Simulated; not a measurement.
# BaZrS3 (Pnma): G0W0 under other settings

Aim: change settings of a G0W0 run on BaZrS3 (Pnma) and see what moves.

Program: an electronic-structure code. Level of theory: G0W0 on PBE, plane waves, PAW. Results are calculated unless marked as measured.

This is a report of a sequence of runs, with most program output left out.

### Step 1. Set-up

It takes space group Pnma (No. 62, orthorhombic). The conventional cell has a = 7.054 Å, b = 9.974 Å, c = 7.061 Å, α = 90.00°, β = 90.00°, γ = 90.00°. Nearest to Ba lie 10 S at 3.14 to 3.96 Å. Nearest to Zr lie 6 S at 2.54 to 2.55 Å. Nearest to S lie 2 Zr at 2.54 Å and 4 Ba at 3.14 to 3.96 Å. Nearest to S lie 2 Zr at 2.55 Å and 3 Ba at 3.15 to 3.44 Å. Farther neighbours and most contacts between anions are not listed.

Geometry: measured lattice cell, ions relaxed with PBE; the structure entry is the Materials Project's. The runs that relaxed it are not among those shown. Spin-orbit coupling is left out unless a step names it. The default PAW set here is soft_2. Its files were made with PBE.

### Step 2. The base run: 2×2×2 mesh, 689 empty bands, screening to 72 eV

Now the one-shot GW correction: screening in the RPA, then the self-energy of the levels asked for.

Contents of input.yaml:

```yaml
crystal:
  lattice:
    - [7.054, 0.0, 0.0]
    - [0.0, 9.9736, 0.0]
    - [0.0, 0.0, 7.061]
  atoms:
    - { symbol: Ba, position: [0.0467139228, 0.25, 0.0083856206] }
    - { symbol: Ba, position: [0.4532860772, 0.75, 0.5083856206] }
    - { symbol: Ba, position: [0.5467139228, 0.25, 0.4916143794] }
    - { symbol: Ba, position: [0.9532860772, 0.75, 0.9916143794] }
    - { symbol: Zr, position: [0.0, 0.0, 0.5] }
    - { symbol: Zr, position: [0.5, 0.0, 0.0] }
    - { symbol: Zr, position: [0.5, 0.5, 0.0] }
    - { symbol: Zr, position: [0.0, 0.5, 0.5] }
    - { symbol: S, position: [0.9940911329, 0.25, 0.5669055681] }
    - { symbol: S, position: [0.5059088671, 0.75, 0.0669055681] }
    - { symbol: S, position: [0.4940911329, 0.25, 0.9330944319] }
    - { symbol: S, position: [0.0059088671, 0.75, 0.4330944319] }
    - { symbol: S, position: [0.2103586645, 0.9652862086, 0.7887166129] }
    - { symbol: S, position: [0.2896413355, 0.0347137914, 0.2887166129] }
    - { symbol: S, position: [0.7103586645, 0.5347137914, 0.7112833871] }
    - { symbol: S, position: [0.7896413355, 0.4652862086, 0.2112833871] }
    - { symbol: S, position: [0.7896413355, 0.0347137914, 0.2112833871] }
    - { symbol: S, position: [0.7103586645, 0.9652862086, 0.7112833871] }
    - { symbol: S, position: [0.2896413355, 0.4652862086, 0.2887166129] }
    - { symbol: S, position: [0.2103586645, 0.5347137914, 0.7887166129] }
kpoints:
  mp_grid: { grid: [2, 2, 2] }
hamiltonian:
  xc: pbe
scf:
  occupations: { method: fixed }
gw:
  n_empty_bands: 689
  ecut_chi: 72
  qp_bands: [v2, c2]
  qp_kpoints: band_edges
  screening: { model: contour_deformation }
```

On the command line:

```console
> dft run input.yaml --threads 32 --pin off --max-ram 129024MiB --backend cuda --events-out ev --progress --plain --runs-dir out --devices 1 --max-vram 157GiB  # rebuilt from the run's record
```

Elapsed: 10 s, on 1 × NVIDIA GB200 with 32 threads of Arm Neoverse V2, shared host; peak memory 3.3 GiB.

This step gave:

```yaml
bands_summed: 769
rpa_eps_infinity_on_this_mesh_eigenvalues: 11.59, 12.67, 14.73
plane_waves_in_the_screening_matrix: 673
q_points_in_the_mesh: 8
g0w0_gap_on_the_mesh: 1.706 eV
k_of_the_valence_top: 0, 0, 0
k_of_the_conduction_bottom: 0, 0, 0
starting_gap_on_the_mesh: 0.9741 eV
z_at_the_valence_top: 0.7270
z_at_the_conduction_bottom: 0.7447
least_direct_g0w0_gap_on_the_computed_points: 1.706 eV
```

The gap on the mesh goes from 0.97 eV to 1.71 eV, a correction of +0.73 eV. Between the two edge states, bare exchange in place of the xc potential would open the gap by 7.35 eV, and correlation takes back 6.61 eV.

### Step 3. Variant: static remainder

This step: G0W0 on PBE, plane waves, norm-conserving pseudopotentials.

input.yaml, as its differences from that of step 2:

```diff
@@ -30,2 +30,3 @@
   xc: pbe
+  pseudopotentials: { kind: nc }
 scf:
@@ -33,4 +34,4 @@
 gw:
-  n_empty_bands: 689
-  ecut_chi: 72
+  n_empty_bands: 524
+  ecut_chi: 100
   qp_bands: [v2, c2]
@@ -38 +39,2 @@
   screening: { model: contour_deformation }
+  static_remainder: true
```

It took 9.5 s on 1 × NVIDIA GB200 with 32 threads; peak memory 6.4 GiB.

Against the base:

| setting | base | variant |
| --- | --- | --- |
| files | default PAW | norm-conserving |
| empty bands | 689 | 524 |
| screening cutoff (eV) | 72 | 100 |
| static remainder | - | true |

| quantity | variant | base |
| --- | --- | --- |
| starting gap on the mesh | 0.978 | 0.974 |
| G0W0 gap on the mesh | 1.877 | 1.706 |
| least direct G0W0 gap on the computed points | 1.877 | 1.706 |
| Z at the valence top | 0.724 | 0.727 |
| Z at the conduction bottom | 0.744 | 0.745 |

### Step 4. Variant: norm-conserving files, smooth pair densities

input.yaml, as its differences from that of step 3:

```diff
@@ -34,4 +34,4 @@
 gw:
-  n_empty_bands: 524
-  ecut_chi: 100
+  n_empty_bands: 807
+  ecut_chi: 80
   qp_bands: [v2, c2]
@@ -39,2 +39,2 @@
   screening: { model: contour_deformation }
-  static_remainder: true
+  pair_densities: pseudo
```

It took 13 s on 1 × NVIDIA GB200 with 32 threads; peak memory 7.7 GiB.

The G0W0 gap on the mesh is 1.843 eV.

Against the base:

| setting | base | variant |
| --- | --- | --- |
| files | default PAW | norm-conserving |
| empty bands | 689 | 807 |
| screening cutoff (eV) | 72 | 80 |
| pair densities | - | pseudo |

| quantity | variant | base |
| --- | --- | --- |
| starting gap on the mesh | 0.978 | 0.974 |
| G0W0 gap on the mesh | 1.843 | 1.706 |
| least direct G0W0 gap on the computed points | 1.843 | 1.706 |
| Z at the valence top | 0.725 | 0.727 |
| Z at the conduction bottom | 0.744 | 0.745 |

### Step 5. Summary of results

```json
{"base": "1.71 eV, 10 s", "static remainder": "1.88 eV, 9.5 s", "norm-conserving files, smooth pair densities": "1.84 eV, 13 s"}
```

What this shows: Static remainder: the gap moves by +0.17 eV (the plane-wave cutoff goes from 420 to 897.976 eV); such settings are too crude to quote. The variant differs from the base in files, empty bands, screening cutoff and static remainder together, so the change can't be laid to one of them. This option needs pseudo pair densities, which the log warns can misplace gaps. Norm-conserving files, smooth pair densities: the gap moves by +0.14 eV (the plane-wave cutoff goes from 420 to 897.976 eV). The variant differs from the base in files, empty bands, screening cutoff and pair densities together, so the change can't be laid to one of them. All runs here use a coarse mesh and modest cutoffs; they test settings and are not final values. The 2×2×2 mesh is coarse for this cell (its supercell is 14 Å along the shortest edge). The RPA ε∞ on it, from the PBE start, is 11.59, 12.67 and 14.73; such meshes misread the long-range screening, most where the gap is narrow. The many-body steps are scalar-relativistic: spin-orbit coupling is not in them.

[Paths, hosts, dates, memory and timing lines, banners, echoed tables and standing remarks are left out of the program output.]

[Logs are printed without paths, hosts, clocks, repeated set-up lines and the standing remarks that a program may print on its own settings, such as how far it seeks lower states.]

[Runs of the session that timed out or met a known fault of the program may be left out.]

[Cells called generated may have been cut or substituted from an entry of the Crystallography Open Database or the Materials Project.]

[Hosts, paths, dates, database ids (printed as entryN), source tags and the programs' standing remarks are cut or masked in the printed files.]
